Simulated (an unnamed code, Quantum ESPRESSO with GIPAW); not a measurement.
# C_Q, η_Q and the second-order shift of 39K in KAsF6

A plane-wave PAW calculation (PBEsol, the unnamed code) gives this electric field gradient, in 10²¹ V/m² and Cartesian axes, at one K site of KAsF6 (atom 2; KF12; site symmetry -3m):

```
     -0.2888        0.0000        0.0000
      0.0000       -0.2888        0.0000
      0.0000        0.0000        0.5776
```

39K has spin 3/2, Q = 0.0603 barn and |γ|/2π = 1.9893 MHz/T. The cell is the R-3m form of a database entry, atoms relaxed, static and at 0 K. The PAW files were made for PBE.

**Task.** Find C_Q, η_Q and ν_Q, and the shift and width of the central transition under fast MAS at 9.4 T and 11.7 T.

1. The tensor is symmetric and traceless. Its eigenvalues, ordered by size, are V_xx = -0.2888, V_yy = -0.2888 and V_zz = 0.5776.

2. η_Q = (V_xx − V_yy)/V_zz = 0.000.

3. C_Q = eQV_zz/h. One unit of 10²¹ V/m² with one barn gives 24.18 MHz, so C_Q = 24.18 × 0.0603 × 0.5776 = 0.842 MHz. A spectrum shows its size, not its sign.

4. ν_Q = 3C_Q/[2I(2I−1)] = 0.421 MHz in size, and P_Q = |C_Q|√(1 + η²/3) = 0.842 MHz.

5. The resonances lie at ν0 = 18.70 and 23.28 MHz, so ν_Q/ν0 is 0.023 at most and second order holds. The centre of gravity moves by δ_Q = −(3/40)(P_Q/ν0)² F × 10⁶ ppm, with F = [I(I+1) − 3/4]/[I²(2I−1)²] = 0.3333: -50.7 ppm at 9.4 T and -32.7 ppm at 11.7 T.

6. Summing the second-order term over orientations gives a full width of 109 ppm (2.0 kHz) and 70.1 ppm (1.6 kHz). In ppm both fall as 1/B²: (9.4/11.7)² = 0.645. The spinning rate must pass the static width for this shape to show cleanly.

Run time: 1.7 s on 4 threads of Arm Neoverse V1, shared host (unnamed code, SCF and fields at the nuclei, PBEsol, KAsF6, 8 atoms, k-mesh 4×4×4, cutoff 420 eV).

[Banner, clock, file and message-heading lines were taken out of the pw.x and gipaw.x logs.]

[Logs are printed without paths, hosts, clocks, repeated set-up lines and the standing remarks that a program may print on its own settings, such as how far it seeks lower states.]

[Hosts, paths, dates, database ids (printed as entryN), source tags and the programs' standing remarks are cut or masked in the printed files.]

[This study's Quantum ESPRESSO runs used a patched development version (8.0dev).]
